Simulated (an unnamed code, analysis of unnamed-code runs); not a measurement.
# Reproducing a measured hyperfine coupling: Mn2+ on a Ca site in CaF2

How near does this set-up come to the measured hyperfine coupling? Subject: Mn2+ on a Ca site in CaF2. Set-up: LDA, 96-site cell, LDA lattice, 420 eV, k: the single point 1/4 1/4 1/4 then 2x2x2 shifted 0.5 0.5 0.5. The model is a cell of 96 host atoms with 1 Ca taken out and 1 Mn put in. The isotropic coupling follows from the spin density at the nucleus, the nuclear g-factor and the total spin. A local or semilocal functional is the cheapest first rung.

**The experiment.** 55Mn, isotropic, printed as —97.8 10^-4 cm^-1: -293.2 MHz, by EPR (“Electronic structure of transition-atom impurities in semiconductors: Substitutional 3d impurities in silicon”, 1983, A. Zunger and U. Lindefelt). The calculation is set beside it at the end.

Calculated with the unnamed code; plane-wave PAW DFT, LDA; relaxation of all atoms of a defect supercell.

### 1. Set-up

The cell holds 96 atoms: 31 Ca, 64 F and 1 Mn. Cell: a = 10.652 Å, b = 10.652 Å, c = 10.652 Å, α = 90.0°, β = 90.0°, γ = 90.0°. It derives from CaF2 (space group Fm-3m). Nearest the centre at fractional (0.500, 0.500, 0.500): Mn85 at 0.00 Å, F12 at 2.31 Å, F31 at 2.31 Å, F20 at 2.31 Å, F54 at 2.31 Å, F81 at 2.31 Å, F70 at 2.31 Å, F47 at 2.31 Å.

The host's primitive cell comes from a first run (plane-wave PAW DFT, LDA; relaxation of the host's cell and atoms): vectors of 3.766, 3.766 and 3.766 Å. That is 12.59 Å³ an atom, 7.3 % under the diffraction cell's volume. The supercell is built on it.

### 2. Relaxation, charge 0

Every later number rests on the structure around the defect, so the atoms are relaxed at the host's lattice first.

Input file relax/input.yaml:

```yaml
relax:
  f_tol: 0.02
  max_steps: 80
  escape_saddle: false
crystal:
  lattice:
    - [10.6523158, 0.0, 0.0]
    - [0.0, 10.6523158, 0.0]
    - [0.0, 0.0, 10.6523158]
  atoms:
    - { symbol: Ca, position: [0.0, 0.0, 0.0] }
    - { symbol: Ca, position: [0.0, 0.25, 0.25] }
[... 3 atom lines left out ...]
    - { symbol: F, position: [0.125, 0.375, 0.375] }
    - { symbol: F, position: [0.375, 0.125, 0.375] }
    - { symbol: F, position: [0.375, 0.375, 0.125] }
[... 3 atom lines left out ...]
    - { symbol: F, position: [0.375, 0.375, 0.375] }
[... 3 atom lines left out ...]
    - { symbol: Ca, position: [0.25, 0.25, 0.5] }
[... 3 atom lines left out ...]
    - { symbol: F, position: [0.375, 0.375, 0.625] }
[... 1 atom line left out ...]
    - { symbol: F, position: [0.125, 0.375, 0.625] }
    - { symbol: F, position: [0.375, 0.125, 0.625] }
    - { symbol: F, position: [0.375, 0.375, 0.875] }
[... 2 atom lines left out ...]
    - { symbol: Ca, position: [0.25, 0.5, 0.25] }
[... 3 atom lines left out ...]
    - { symbol: F, position: [0.375, 0.625, 0.375] }
[... 1 atom line left out ...]
    - { symbol: F, position: [0.125, 0.625, 0.375] }
[... 1 atom line left out ...]
    - { symbol: F, position: [0.375, 0.625, 0.125] }
    - { symbol: F, position: [0.375, 0.875, 0.375] }
[... 2 atom lines left out ...]
    - { symbol: Ca, position: [0.25, 0.5, 0.75] }
    - { symbol: Ca, position: [0.25, 0.75, 0.5] }
    - { symbol: F, position: [0.125, 0.625, 0.625] }
[... 1 atom line left out ...]
    - { symbol: F, position: [0.375, 0.625, 0.875] }
    - { symbol: F, position: [0.375, 0.875, 0.625] }
[... 2 atom lines left out ...]
    - { symbol: F, position: [0.375, 0.625, 0.625] }
[... 2 atom lines left out ...]
    - { symbol: Ca, position: [0.5, 0.25, 0.25] }
[... 3 atom lines left out ...]
    - { symbol: F, position: [0.625, 0.375, 0.375] }
[... 2 atom lines left out ...]
    - { symbol: F, position: [0.625, 0.125, 0.375] }
    - { symbol: F, position: [0.625, 0.375, 0.125] }
[... 1 atom line left out ...]
    - { symbol: F, position: [0.875, 0.375, 0.375] }
[... 1 atom line left out ...]
    - { symbol: Ca, position: [0.5, 0.25, 0.75] }
[... 1 atom line left out ...]
    - { symbol: Ca, position: [0.75, 0.25, 0.5] }
    - { symbol: F, position: [0.625, 0.125, 0.625] }
    - { symbol: F, position: [0.625, 0.375, 0.875] }
[... 1 atom line left out ...]
    - { symbol: F, position: [0.875, 0.375, 0.625] }
[... 1 atom line left out ...]
    - { symbol: F, position: [0.625, 0.375, 0.625] }
[... 3 atom lines left out ...]
    - { symbol: Ca, position: [0.5, 0.75, 0.25] }
    - { symbol: Ca, position: [0.75, 0.5, 0.25] }
[... 1 atom line left out ...]
    - { symbol: F, position: [0.625, 0.625, 0.125] }
    - { symbol: F, position: [0.625, 0.875, 0.375] }
    - { symbol: F, position: [0.875, 0.625, 0.375] }
[... 1 atom line left out ...]
    - { symbol: F, position: [0.625, 0.625, 0.375] }
[... 3 atom lines left out ...]
    - { symbol: Mn, position: [0.5, 0.5, 0.5], spin: 5.0 }
    - { symbol: Ca, position: [0.5, 0.75, 0.75] }
    - { symbol: Ca, position: [0.75, 0.5, 0.75] }
    - { symbol: Ca, position: [0.75, 0.75, 0.5] }
    - { symbol: F, position: [0.625, 0.625, 0.625] }
[... 3 atom lines left out ...]
    - { symbol: F, position: [0.625, 0.625, 0.875] }
    - { symbol: F, position: [0.625, 0.875, 0.625] }
    - { symbol: F, position: [0.875, 0.625, 0.625] }
    - { symbol: F, position: [0.875, 0.875, 0.875] }
basis:
  ecutwfc: 420
  xc_grid: 2
hamiltonian:
  xc: lda
kpoints:
  mp_grid: { grid: [1, 1, 1], shift: [0.25, 0.25, 0.25] }
magnetization:
  spin_polarized: true
  initial_magnetization: 5
  spin_locking: { lock_magnetization: hard }
scf:
  occupations: { method: fermi_dirac, width: 0.01 }
  max_iter: 120
output:
  forces: true
checkpoint:
  write: "../relax.run"
  compress: false
  write_wavefunctions: true
  write_every: 100000
```

Run with:

```sh
> dft run input.yaml --threads 2 --pin off --max-ram 4710MiB --backend cpu --events-out ev --progress --plain --runs-dir out
```

Numbers of over 12 decimals in the logs are rounded to 6 here.

What it wrote:

```text
[... repeated set-up lines and file paths are left out, and long positions are rounded to six places ...]
Engine: dft, aarch64-unknown-linux-gnu
Pseudopotentials: kind: paw
Pseudopotential: Ca, paw, valence charge 10, recommended cutoff 420 eV (normal), Ca.paw
Pseudopotential: F, paw, valence charge 7, recommended cutoff 420 eV (normal), F.paw
Pseudopotential: Mn, paw, valence charge 15, recommended cutoff 420 eV (normal), Mn.paw
Functional definition: SPW92
  exchange = slater_x
  correlation = pw_c
Crystal: 96 atoms, lattice volume = 1208.738 Å³
Basis set: ecut = 420 eV, 23583 PW (Γ), exchange–correlation on 144×144×144 points (8 copies of the dense FFT grid, shifted against one another)
Bands: 485, of which v1, the nominal top of the filled ones, is band 387 counted from 1 (386 counted from 0)
Symmetry: 12 space group operations
k-points: 1
Non-local potential: Ca, projectors of the file, l = 0: 3, l = 1: 2, l = 2: 2
Non-local potential: F, projectors of the file, l = 0: 2, l = 1: 2, l = 2: 1
Non-local potential: Mn, projectors of the file, l = 0: 3, l = 1: 2, l = 2: 3, l = 3: 1
PAW form: soft (Blöchl's): semilocal exchange-correlation on the pseudo side does not see the compensation charge
PAW frozen core: Ca, regenerated for the run's functional, and the local potential with it (the file was generated under x = pbe(κ = 0.804, μ = 0.219515), c = pbe(β = 0.066725))
PAW frozen core: F, regenerated for the run's functional, and the local potential with it (the file was generated under x = pbe(κ = 0.804, μ = 0.219515), c = pbe(β = 0.066725))
PAW frozen core: Mn, regenerated for the run's functional, and the local potential with it (the file was generated under x = pbe(κ = 0.804, μ = 0.219515), c = pbe(β = 0.066725))
PAW one-centre angular grid: Ca, 110 points (default); XC on 64 Gauss nodes
PAW one-centre angular grid: F, 110 points (default); XC on 64 Gauss nodes
PAW one-centre angular grid: Mn, 590 points (default); XC on 64 Gauss nodes
Initial density: superposition of atomic densities (chi_scale 0.1, normalization cell, long waves kept (reshape's long-wave potential 0.08 eV rms))
Starting moments: Σ|m| = 5 μB on 1 of 96 sites
Initial wavefunctions: pseudopotential atomic-orbital guess
Functional: x = slater, c = lda
SCF iter   1: F=—  HF=-109922.453546 eV  |F-HF|=—  |Δ(HF+E_count)|=         —  Δρ=1.54e-1 (↑9.07e-2 ↓1.54e-1)  dr2=6.62e2  dr2_m=2.68e1  M=5.000 μB ∫|m|=5.084 μB  β_m=0.30  ethr=3.10e-3  ⟨swp⟩=10.0  Hψ=5265  notcnv=0
preconditioner: auto → Resta (q_TF=auto, 2.532 Å⁻¹)  ε∞=4.4  [insulator: Δε(μ)=0.084 eV  Ē_g=15.389 eV  σ=0.010 eV  W_gap=0.50  n_scr=340 (ndim 8)  ℏωp=28.3 eV  f_vac=0.000  D(μ)=50.72/eV (n_scr^D=436)  ε∞_Penn≈4.4]
spin=Collinear: Resta preconditioning applied to the charge; magnetization (m = ρ↑ − ρ↓) channel mixes plain (no charge-response kernel on spin).
SCF iter   2: F=—  HF=-109831.938153 eV  |F-HF|=—  |Δ(HF+E_count)|=    9.05e1  Δρ=1.07e-1 (↑1.07e-1 ↓3.72e-2)  dr2=3.70e2  dr2_m=1.71e1  M=5.000 μB ∫|m|=5.052 μB  β_m=0.28  ethr=3.10e-3  ⟨swp⟩=6.0  Hψ=2821  notcnv=0  defer=147
SCF iter   3: F=—  HF=-109812.227961 eV  |F-HF|=—  |Δ(HF+E_count)|=    1.97e1  Δρ=3.29e-2 (↑3.29e-2 ↓2.82e-2)  dr2=4.20e1  dr2_m=4.40e0  M=5.000 μB ∫|m|=5.069 μB  β_m=0.30  ethr=3.10e-3  ⟨swp⟩=4.0  Hψ=2739  notcnv=0  defer=162
SCF iter   4: F=—  HF=-109804.625378 eV  |F-HF|=—  |Δ(HF+E_count)|=    7.60e0  Δρ=2.35e-2 (↑2.35e-2 ↓1.96e-2)  dr2=2.22e1  dr2_m=2.27e0  M=5.000 μB ∫|m|=5.064 μB  β_m=0.57  ethr=3.10e-3  ⟨swp⟩=2.5  Hψ=1106  notcnv=0  defer=182
SCF iter   5: F=—  HF=-109796.320193 eV  |F-HF|=—  |Δ(HF+E_count)|=    8.31e0  Δρ=6.90e-3 (↑6.09e-3 ↓6.90e-3)  dr2=2.95e0  dr2_m=6.19e-2  M=5.000 μB ∫|m|=5.035 μB  β_m=0.64  ethr=2.87e-3  ⟨swp⟩=4.5  Hψ=1747  notcnv=0  defer=188
SCF iter   6: F=—  HF=-109795.474826 eV  |F-HF|=—  |Δ(HF+E_count)|=   8.45e-1  Δρ=3.75e-3 (↑3.75e-3 ↓2.74e-3)  dr2=6.58e-1  dr2_m=2.48e-2  M=5.000 μB ∫|m|=5.031 μB  β_m=0.77  ethr=3.81e-4  ⟨swp⟩=5.0  Hψ=1654  notcnv=0  defer=188
SCF iter   7: F=—  HF=-109795.476353 eV  |F-HF|=—  |Δ(HF+E_count)|=   1.53e-3  Δρ=2.91e-3 (↑2.91e-3 ↓1.33e-3)  dr2=2.06e-1  dr2_m=3.48e-2  M=5.000 μB ∫|m|=5.012 μB  β_m=0.82  ethr=8.51e-5  ⟨swp⟩=4.5  Hψ=854  notcnv=0  defer=188
SCF iter   8: F=—  HF=-109795.489591 eV  |F-HF|=—  |Δ(HF+E_count)|=   1.32e-2  Δρ=2.41e-3 (↑2.41e-3 ↓8.93e-4)  dr2=1.23e-1  dr2_m=1.89e-2  M=5.000 μB ∫|m|=5.011 μB  β_m=0.78  ethr=2.67e-5  ⟨swp⟩=4.0  Hψ=1586  notcnv=0  defer=188
SCF iter   9: F=—  HF=-109795.473646 eV  |F-HF|=—  |Δ(HF+E_count)|=   1.59e-2  Δρ=1.59e-3 (↑1.59e-3 ↓2.93e-4)  dr2=5.86e-2  dr2_m=9.14e-3  M=5.000 μB ∫|m|=5.010 μB  β_m=0.77  ethr=1.60e-5  ⟨swp⟩=5.0  Hψ=1582  notcnv=0  defer=188
SCF iter  10: F=—  HF=-109795.464199 eV  |F-HF|=—  |Δ(HF+E_count)|=   9.45e-3  Δρ=1.16e-3 (↑1.16e-3 ↓1.17e-4)  dr2=3.22e-2  dr2_m=3.66e-3  M=5.000 μB ∫|m|=5.010 μB  β_m=0.75  ethr=7.58e-6  ⟨swp⟩=7.5  Hψ=1177  notcnv=0  defer=187
SCF iter  11: F=—  HF=-109795.452888 eV  |F-HF|=—  |Δ(HF+E_count)|=   1.13e-2  Δρ=3.43e-4 (↑3.43e-4 ↓1.53e-4)  dr2=1.14e-3  dr2_m=2.70e-4  M=5.000 μB ∫|m|=5.009 μB  β_m=0.72  ethr=4.16e-6  ⟨swp⟩=5.0  Hψ=1760  notcnv=0  defer=187
SCF iter  12: F=—  HF=-109795.454897 eV  |F-HF|=—  |Δ(HF+E_count)|=   2.01e-3  Δρ=7.85e-5 (↑7.85e-5 ↓4.72e-5)  dr2=7.71e-5  dr2_m=1.72e-5  M=5.000 μB ∫|m|=5.008 μB  β_m=0.86  ethr=1.48e-7  ⟨swp⟩=2.0  Hψ=1730  notcnv=0  defer=187
SCF iter  13: F=—  HF=-109795.454929 eV  |F-HF|=—  |Δ(HF+E_count)|=   3.20e-5  Δρ=2.98e-5 (↑2.98e-5 ↓2.81e-5)  dr2=2.43e-5  dr2_m=1.47e-7  M=5.000 μB ∫|m|=5.008 μB  β_m=0.76  ethr=9.97e-9  ⟨swp⟩=2.0  Hψ=1652  notcnv=0  defer=187
SCF iter  14: F=-109795.454921 eV  HF=-109795.454922 eV  |F-HF|=1.81e-6  |Δ(HF+E_count)|=   6.47e-6  Δρ=1.13e-5 (↑1.13e-5 ↓8.49e-6)  dr2=2.99e-6  dr2_m=1.32e-7  M=5.000 μB ∫|m|=5.008 μB  ethr=1.29e-9  ⟨swp⟩=3.5  Hψ=2529  notcnv=0
SCF 1 converged in 14 iterations: F = -109795.454921 eV  dr2 = 2.99e-6
  greatest PAW one-centre occupation: 1.005 electrons in one spin orbital (limit 2), on the Mn atom at site 84 (counted from 0), in its partial waves of l = 1
relax step   1: F+E_penalty+E_count = -109795.45492061 eV  Δ(F+E_penalty+E_count) = +0.000e0 eV  max|allowed force component| = 2.781e-1 eV/Å  Δτ_max = 0.0000 Å  (14 SCF iters, dr2 threshold 1.00e-5 eV, accepted)
[... the SCF cycles and remarks between the steps are left out from here to the last step ...]
relax step   2: F+E_penalty+E_count = -109795.58287909 eV  Δ(F+E_penalty+E_count) = -1.280e-1 eV  max|allowed force component| = 3.266e-2 eV/Å  Δτ_max = 0.0578 Å  (6 SCF iters, dr2 threshold 4.83e-6 eV, accepted)
SCF iter   1: F=—  HF=-109795.584496 eV  |F-HF|=—  |Δ(HF+E_count)|=         —  Δρ=2.77e-4 (↑2.54e-4 ↓2.77e-4)  dr2=1.20e-3  dr2_m=1.02e-5  M=5.000 μB ∫|m|=5.008 μB  β_m=0.30  ethr=3.01e-6  ⟨swp⟩=5.0  Hψ=2617  notcnv=0  defer=188
SCF iter   2: F=—  HF=-109795.584230 eV  |F-HF|=—  |Δ(HF+E_count)|=   2.66e-4  Δρ=1.90e-4 (↑1.73e-4 ↓1.90e-4)  dr2=5.28e-4  dr2_m=4.86e-6  M=5.000 μB ∫|m|=5.008 μB  β_m=0.58  ethr=1.55e-7  ⟨swp⟩=2.0  Hψ=1126  notcnv=0  defer=188
SCF iter   3: F=—  HF=-109795.584065 eV  |F-HF|=—  |Δ(HF+E_count)|=   1.65e-4  Δρ=2.76e-5 (↑2.73e-5 ↓2.76e-5)  dr2=1.52e-5  dr2_m=1.36e-7  M=5.000 μB ∫|m|=5.008 μB  β_m=0.60  ethr=6.83e-8  ⟨swp⟩=2.0  Hψ=1477  notcnv=0  defer=188
SCF iter   4: F=—  HF=-109795.586625 eV  |F-HF|=—  |Δ(HF+E_count)|=   2.56e-3  Δρ=9.58e-6 (↑9.58e-6 ↓8.85e-6)  dr2=2.50e-6  dr2_m=1.56e-8  M=5.000 μB ∫|m|=5.008 μB  β_m=0.73  ethr=1.97e-9  ⟨swp⟩=2.0  Hψ=1555  notcnv=0  defer=188
SCF iter   5: F=—  HF=-109795.586624 eV  |F-HF|=—  |Δ(HF+E_count)|=   7.56e-7  Δρ=2.62e-6 (↑2.62e-6 ↓2.51e-6)  dr2=3.02e-7  dr2_m=7.77e-10  M=5.000 μB ∫|m|=5.008 μB  β_m=0.71  ethr=3.23e-10  ⟨swp⟩=2.0  Hψ=1362  notcnv=0  defer=188
SCF iter   6: F=-109795.586624 eV  HF=-109795.586624 eV  |F-HF|=2.29e-8  |Δ(HF+E_count)|=   8.59e-8  Δρ=1.21e-6 (↑1.21e-6 ↓1.02e-6)  dr2=3.92e-8  dr2_m=1.41e-9  M=5.000 μB ∫|m|=5.008 μB  ethr=1.29e-11  ⟨swp⟩=3.0  Hψ=2524  notcnv=0
SCF 3 converged in 6 iterations: F = -109795.586624 eV  dr2 = 3.92e-8
relax step   3: F+E_penalty+E_count = -109795.58662378 eV  Δ(F+E_penalty+E_count) = -3.745e-3 eV  max|allowed force component| = 1.188e-2 eV/Å  Δτ_max = 0.0071 Å  (6 SCF iters, accepted)
NSCF: frozen V_eff on 1 k-points
the band table was solved once a step of the walk had ended and its energy, with any forces and stress, was formed, with the checks that follow a solve (3689 applications of the Hamiltonian). They found nothing against the state; [...]
SCF converged after 6 iterations
Stability checked in part: among states of this total moment the steps that led to this state did not find it unstable. No probe was made; neither looks for a lower state of another moment (fixed_total_moment; see scf.lower_state_search)
Magnetization: 5.0000 μB (389.0000 up, 384.0000 down)
Absolute magnetization: 5.0079 μB (∫|ρ↑−ρ↓|, with the PAW one-centre terms)
Spin contamination: 0.0030 ħ² per cell (⟨S²⟩ above its minimum at these occupations)
Per-site moments (μB) at R_I (Å): [(-8.217406060421492e-8, 0.951533), (9.69906418546214e-7, 0.951661), (9.699064187091207e-7, 0.951661), [... 93 left out ...]
Free energy (F): -109795.586624 eV
Harris-Foulkes:  -109795.586624 eV  (|F-HF|=2.29e-8)
Internal energy: -109795.586624 eV  (E = F + TS)
E sigma→0 (E₀):  -109795.586624 eV
Fermi energy:    8.164460 (↑ 8.931791, ↓ 6.629429) eV
--- Per-component energies (eV) ---
  E_band       = -5784.996441
  E_kinetic    = 22151.249713
  E_local      = -57241.952839  (includes V_loc(G=0)·N_el)
  E_nonlocal   = 7182.638411
  E_hartree    = 20372.122516
  E_xc         = -9361.779881
  E_vxc        = -11963.588115  (∫ρ·V_xc dr)
  E_paw        = -38566.466942  (= ΣΔE_a)
  E_vpaw       = -6657.708246  (= ΣTr[D̂ρ^β])
  E_aug_tail   = 0.130517  (compensation charges beyond the density's cutoff)
  E_ewald      = -54347.938321
  E_core_change = 16.410202  (= ΣΔE_core)
  E_smearing   = -0.000000  (= −TS)
  E_closure    = -0.000000  (closes the sum)
  Σ components = -109795.586624   (vs F -109795.586624, Δ=0.00e0)
--- Forces (eV/Å), atoms counted from 1 ---
  atom   1  Ca    -0.00000000     0.00000000     0.00000000
  atom   2  Ca    -0.00000296    -0.01166337    -0.01166337
  [... 9 atoms left out ...]
  atom  12  F     -0.00455070    -0.00455070    -0.00455070
  [... 7 atoms left out ...]
  atom  20  F     -0.00454178    -0.00454178     0.00453851
  [... 10 atoms left out ...]
  atom  31  F     -0.00454178     0.00453851    -0.00454178
  [... 15 atoms left out ...]
  atom  47  F     -0.00453851     0.00454178     0.00454178
  [... 2 atoms left out ...]
  atom  50  Ca     0.00000899     0.01188087     0.01188087
  [... 3 atoms left out ...]
  atom  54  F      0.00453851    -0.00454178    -0.00454178
  [... 15 atoms left out ...]
  atom  70  F      0.00454178    -0.00453851     0.00454178
  [... 10 atoms left out ...]
  atom  81  F      0.00454178     0.00454178    -0.00453851
  [... 3 atoms left out ...]
  atom  85  Mn     0.00000000     0.00000000     0.00000000
  [... 3 atoms left out ...]
  atom  89  F      0.00455070     0.00455070     0.00455070
  [... 7 atoms left out ...]
  max |Σ_I F_I| component: 1.73e-17 eV/Å
--- Band table (eV) ---
  k-point 0 ↑: bands = ["-72.7389", "-41.8522", "-41.8522", "-41.8522", [... 477 left out ...] "14.0688", "14.0688", "14.2083", "14.2223"]
  k-point 0 ↓: bands = ["-67.8771", "-37.1213", "-37.1213", "-37.1213", [... 477 left out ...] "14.0725", "14.0725", "14.2192", "14.2272"]
--- Relaxed structure (3 steps of the walk, 3 accepted, 0 SCFs on fresh bases) ---
  F+E_penalty+E_count = -109795.58662378 eV   max|allowed force component| = 1.188e-2 eV/Å
  atoms:
    - { symbol: Ca, position: [0, 0, 0] }
    - { symbol: Ca, position: [-2.1586729325704704e-7, 0.250117, 0.250117] }
    [... 9 atoms left out ...]
    - { symbol: F, position: [0.378518, 0.378518, 0.378518] }
    [... 7 atoms left out ...]
    - { symbol: F, position: [0.378518, 0.378518, 0.621482] }
    [... 10 atoms left out ...]
    - { symbol: F, position: [0.378518, 0.621482, 0.378518] }
    [... 15 atoms left out ...]
    - { symbol: F, position: [0.378518, 0.621482, 0.621482] }
    [... 2 atoms left out ...]
    - { symbol: Ca, position: [0.500000, 0.251170, 0.251170] }
    [... 3 atoms left out ...]
    - { symbol: F, position: [0.621482, 0.378518, 0.378518] }
    [... 15 atoms left out ...]
    - { symbol: F, position: [0.621482, 0.378518, 0.621482] }
    [... 10 atoms left out ...]
    - { symbol: F, position: [0.621482, 0.621482, 0.378518] }
    [... 3 atoms left out ...]
    - { symbol: Mn, position: [0.5, 0.5, 0.5] }
    [... 3 atoms left out ...]
    - { symbol: F, position: [0.621482, 0.621482, 0.621482] }
    [... 7 atoms left out ...]
```

The job ended after 4 min (2 threads of Arm Neoverse V1, shared host; peak memory 3.3 GiB; 7.9 min of CPU time).

(Part 1 of 2 ends here.)

[Logs are printed without paths, hosts, clocks, repeated set-up lines and the standing remarks that a program may print on its own settings, such as how far it seeks lower states.]

[Hosts, paths, dates, database ids (printed as entryN), source tags and the programs' standing remarks are cut or masked in the printed files.]

[For some hosts the program warned that the k-mesh of the response run may be too coarse for force constants and the static dielectric constant; such warnings are not shown here.]
